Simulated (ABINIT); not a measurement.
# Quasiparticle gap of BaZnBO3F (P-6) in ABINIT, part 3 of 3

How does a plane-wave GW calculation on BaZnBO3F (P-6) run from the first input to the gap?

ABINIT 10.8.3; LDA and many-body steps on it, plane waves. Known limits of the many-body steps: not at the basis limit; d shell near the gap, gap tends to lie low; no spin-orbit coupling; coarse k mesh.

So far. Step 4 (Empty states on the mesh, 3×3×2 mesh, 81 bands): On this mesh the gap is 3.590 eV. Step 5 (Screening, 3×3×2 mesh, 75 bands, screening to 98 eV): Local fields lower ε∞ by 8 %. On a Γ-centred mesh this coarse the value itself is usually too large, while a short band sum pulls it down.

## 6. Self-energy, 3×3×2 mesh, 75 bands, screening to 98 eV

The self-energy is evaluated for the states that the input lists, and the levels follow from it, in one-shot runs by the linearised quasiparticle equation.

This step: G0W0 on LDA, plane waves, norm-conserving pseudopotentials.

The input, run.abi:

```
acell 3*1.0 Angstrom
rprim 
  5.065789999979 0.000000000005 0.000000000000
  -2.532894999994 4.387102830216 0.000000000000
  0.000000000000 0.000000000000 4.279990000000
ntypat 5
znucl 56 30 5 8 9
natom 7
typat 1 2 3 4 4 4 5
xred 
  0.000000000000 0.000000000000 0.000000000000
  0.333333333333 0.666666666667 0.500000000000
  0.666666666667 0.333333333333 0.500000000000
  0.386200000000 0.313000000000 0.500000000000
  0.926800000000 0.613800000000 0.500000000000
  0.687000000000 0.073200000000 0.500000000000
  0.333333333333 0.666666666667 0.000000000000
pp_dirpath "pseudos"
pseudos "Ba.upf, Zn.upf, B.upf, O.upf, F.upf"
ecut 36
ngkpt 3 3 2
nshiftk 1
shiftk 0 0 0
kptopt 1
chksymbreak 0
istwfk *1
occopt 1
irdwfk 1
optdriver 4
nband 75
gwcalctyp 0
ecutsigx 36
symsigma 1
nkptgw 2
kptgw 
  0.3333333333 0.3333333333 0.0000000000
  0.0000000000 0.0000000000 0.0000000000
bdgw 
  28 31
  28 31
ecuteps 3.6
irdscr 1
ppmodel 1
indata_prefix "in"
outdata_prefix "out"
tmpdata_prefix "tmp"
```

On the command line:

```bash
$ OMP_NUM_THREADS=1 mpirun -n 4 abinit run.abi > log
```

Numbers of over 12 decimals in the logs are rounded to 6 here.

The log of the run:

```text
.Version 10.8.3 of ABINIT. v10.8.2 released Aug 2026.

 Symmetries : space group P-6 (#174); Bravais hP (primitive hexag.)
[... echo of the input left out ...]
== DATASET  1 ==================================================================
-   mpi_nproc: 4, omp_nthreads: 1 (-1 if OMP is not activated)

--- !DatasetInfo
iteration_state: {dtset: 1, }
dimensions: {natom: 7, nkpt: 6, mband: 75, nsppol: 1, nspinor: 1, nspden: 1, mpw: 6682, }
cutoff_energies: {ecut:  36.0, pawecutdg:  -1.0, }
electrons: {nelect:   5.80000000E+01, charge:   0.00000000E+00, occopt:   1.00000000E+00, tsmear:   1.00000000E-02, }

 SIGMA: Calculation of the GW corrections

 Based on a program developped by R.W. Godby, V. Olevano, G. Onida, and L. Reining.
 Incorporated in ABINIT by V. Olevano, G.-M. Rignanese, and M. Torrent.
.Using double precision arithmetic ; gwpc =  8

[... cell and pseudopotentials left out ...]
--------------------------------------------------------------------------------

 ==== K-mesh for the wavefunctions ====
 Number of points in the irreducible wedge :     6
[... list of points left out ...]
 Together with  6 symmetry operations and time-reversal symmetry
 yields    18 points in the full Brillouin Zone.

 ==== Q-mesh for screening function ====
 Number of points in the irreducible wedge :     6
[... list of points left out ...]
 Together with  6 symmetry operations and time-reversal symmetry
 yields    18 points in the full Brillouin Zone.

 vcoul_init : cutoff-mode = AUXILIARY_FUNCTION
 q-points for optical limit:   1
     1)      0.000010    0.000020    0.000030
 setmesh: FFT mesh size selected  =    45x   45x   45
          total number of points  =        91125

 Number of electrons calculated from density =   58.0000; Expected =   58.0000
 average of density, n =  0.090357
 r_s =    1.3824
 omega_plasma =   28.9960 [eV]

 === KS Band Gaps ===
  >>>> For spin  1
   Minimum direct gap =   4.1880 [eV], located at k-point      :   0.0000  0.0000  0.0000
   Fundamental gap    =   3.5898 [eV], Top of valence bands at :   0.3333  0.3333  0.0000
                                       Bottom of conduction at :   0.0000  0.0000  0.0000
 SIGMA fundamental parameters:
 PLASMON POLE MODEL  1
 number of plane-waves for SigmaX                 6591
 number of plane-waves for SigmaC and W            205
 number of plane-waves for wavefunctions          6591
 number of bands                                    75
 number of independent spin polarizations            1
 number of spinorial components                      1
 number of k-points in IBZ                           6
 number of q-points in IBZ                           6
 number of symmetry operations                       6
 number of k-points in BZ                           18
 number of q-points in BZ                           18
 number of frequencies for dSigma/dE                 9
 frequency step for dSigma/dE [eV]                0.25
 number of omega for Sigma on real axis              0
 max omega for Sigma on real axis  [eV]           0.00
 zcut for avoiding poles [eV]                     0.10

 EPSILON^-1 parameters (SCR file):
 dimension of the eps^-1 matrix on file            205
 dimension of the eps^-1 matrix used               205
 number of plane-waves for wavefunctions          6591
 number of bands                                    75
 number of q-points in IBZ                           6
 number of frequencies                               2
 number of real frequencies                          1
 number of imag frequencies                          1

 matrix elements of self-energy operator (all in [eV])

 Perturbative Calculation

--- !SelfEnergy_ee
iteration_state: {dtset: 1, }
kpoint     : [   0.333,    0.333,    0.000, ]
spin       : 1
KS_gap     :    4.922
QP_gap     :    7.147
Delta_QP_KS:    2.226
data: !SigmaeeData |
     Band     E0 <VxcDFT>   SigX SigC(E0)      Z dSigC/dE  Sig(E)    E-E0       E
       28   2.445 -20.036 -25.537   4.610   0.801  -0.248 -20.750  -0.714   1.731
       29   3.150 -21.208 -26.908   4.862   0.800  -0.250 -21.878  -0.670   2.480
       30   8.072  -9.004  -4.268  -2.954   0.873  -0.145  -7.449   1.556   9.627
       31   9.334 -15.305  -9.763  -2.737   0.846  -0.182 -12.932   2.373  11.707

--- !SelfEnergy_ee
iteration_state: {dtset: 1, }
kpoint     : [   0.000,    0.000,    0.000, ]
spin       : 1
KS_gap     :    4.188
QP_gap     :    6.565
Delta_QP_KS:    2.377
data: !SigmaeeData |
     Band     E0 <VxcDFT>   SigX SigC(E0)      Z dSigC/dE  Sig(E)    E-E0       E
       28   2.552 -21.988 -27.907   4.905   0.803  -0.246 -22.802  -0.814   1.738
       29   2.552 -21.988 -27.907   4.905   0.803  -0.246 -22.802  -0.814   1.738
       30   6.740 -10.839  -6.266  -2.767   0.866  -0.155  -9.275   1.563   8.303
       31   9.153 -12.244  -6.864  -2.955   0.859  -0.164 -10.160   2.084  11.236

== END DATASET(S) ==============================================================
================================================================================

 -outvars: echo values of variables after computation  --------
           etotal      0.0000000000E+00
            nband          75
             nkpt           6
          spgroup         174
 [... the other variables as echoed above ...]

 Calculation completed.
```

This step gave:

| Item | Value |
| --- | --- |
| G0W0 gap on the points computed | 5.823 eV |
| starting gap on the mesh | 3.590 eV |
| k of the valence top | 0.3333, 0.3333, 0 |
| k of the conduction bottom | 0, 0, 0 |
| Z at the valence top | 0.8 |
| Z at the conduction bottom | 0.866 |
| least direct G0W0 gap on the computed points | 6.565 eV |

The gap on the mesh goes from 3.59 eV to 5.82 eV, a correction of +2.23 eV.

Limits: finite bands, cutoff and mesh; d shell near the gap, gap tends to lie low; no spin-orbit coupling; coarse k mesh. v1 is the top filled band, c1 the lowest empty one. The levels before and after the correction (eV, zero at the valence-band top of each column):

```csv
,conduction bottom,valence top
Kohn-Sham,3.59,0.00
G0W0,5.82,0.00
```

```csv
,level,energy (eV)
Kohn-Sham,(0.333 0.333 0) v2,-0.705
Kohn-Sham,(0.333 0.333 0) v1,0.000
Kohn-Sham,(0.333 0.333 0) c1,4.922
Kohn-Sham,(0.333 0.333 0) c2,6.184
Kohn-Sham,Γ v2-v1,-0.598
Kohn-Sham,Γ c1,3.590
Kohn-Sham,Γ c2,6.003
G0W0,(0.333 0.333 0) v2,-0.749
G0W0,(0.333 0.333 0) v1,0.000
G0W0,(0.333 0.333 0) c1,7.147
G0W0,(0.333 0.333 0) c2,9.227
G0W0,Γ v2-v1,-0.742
G0W0,Γ c1,5.823
G0W0,Γ c2,8.756
```

## 8. Summary of results

```
LDA gap              : 3.59 eV, indirect
G0W0 gap on the mesh : 5.82 eV
GW settings          : 3×3×2 mesh, 75 bands, screening to 98 eV, Godby-Needs plasmon pole
known limits         : not at the basis limit; d shell near the gap, gap tends to lie low; no spin-orbit coupling; coarse k mesh
```

**Reading.** G0W0 moves the gap on the mesh from 3.59 eV to 5.82 eV (+2.23 eV), with Z of 0.80 and 0.87 at the edges. Local fields lower the RPA ε∞ on this mesh from 3.16 to 2.90; a Γ-centred mesh this coarse tends to raise both, most where the direct gap is narrow, while a short band sum lowers them. Only 2 of the mesh's irreducible points were corrected, so a valley elsewhere could overtake. The dearest step here is «ground state». Bands and cutoff are finite, so the gap is not at the basis limit. The miss can reach some tenths of an eV and take either sign; the mesh is an error of its own. In the G0W0 run levels were corrected at 2 k points alone, so a gap called «on the mesh» is the least over those, and an edge elsewhere would be missed. The 3×3×2 mesh is coarse for this cell, which bears on the long-range parts of exchange and screening. A d shell, filled or nearly so, lies near the gap. One-shot GW converges very slowly in bands there, not always from below, and on a semilocal start the gap tends to come out low; starts rich in exact exchange can overshoot instead. The many-body steps are scalar-relativistic: spin-orbit coupling is not in them.

[Paths, hosts, dates, memory and timing lines, banners, echoed tables and standing remarks are left out of the program output.]

[Logs are printed without paths, hosts, clocks, repeated set-up lines and the standing remarks that a program may print on its own settings, such as how far it seeks lower states.]

[Runs of the session that timed out or met a known fault of the program may be left out.]

[Hosts, paths, dates, database ids (printed as entryN), source tags and the programs' standing remarks are cut or masked in the printed files.]

[G0W0 gaps are taken among the corrected bands and points alone; a level outside them can change the order at an edge.]

[Where the unnamed code stands beside ABINIT at settings called matched, ABINIT's density can come from a denser mesh and the files from another edition; pairs whose starting gaps differed by over 0.03 eV were left out, so agreement reads better than it is.]
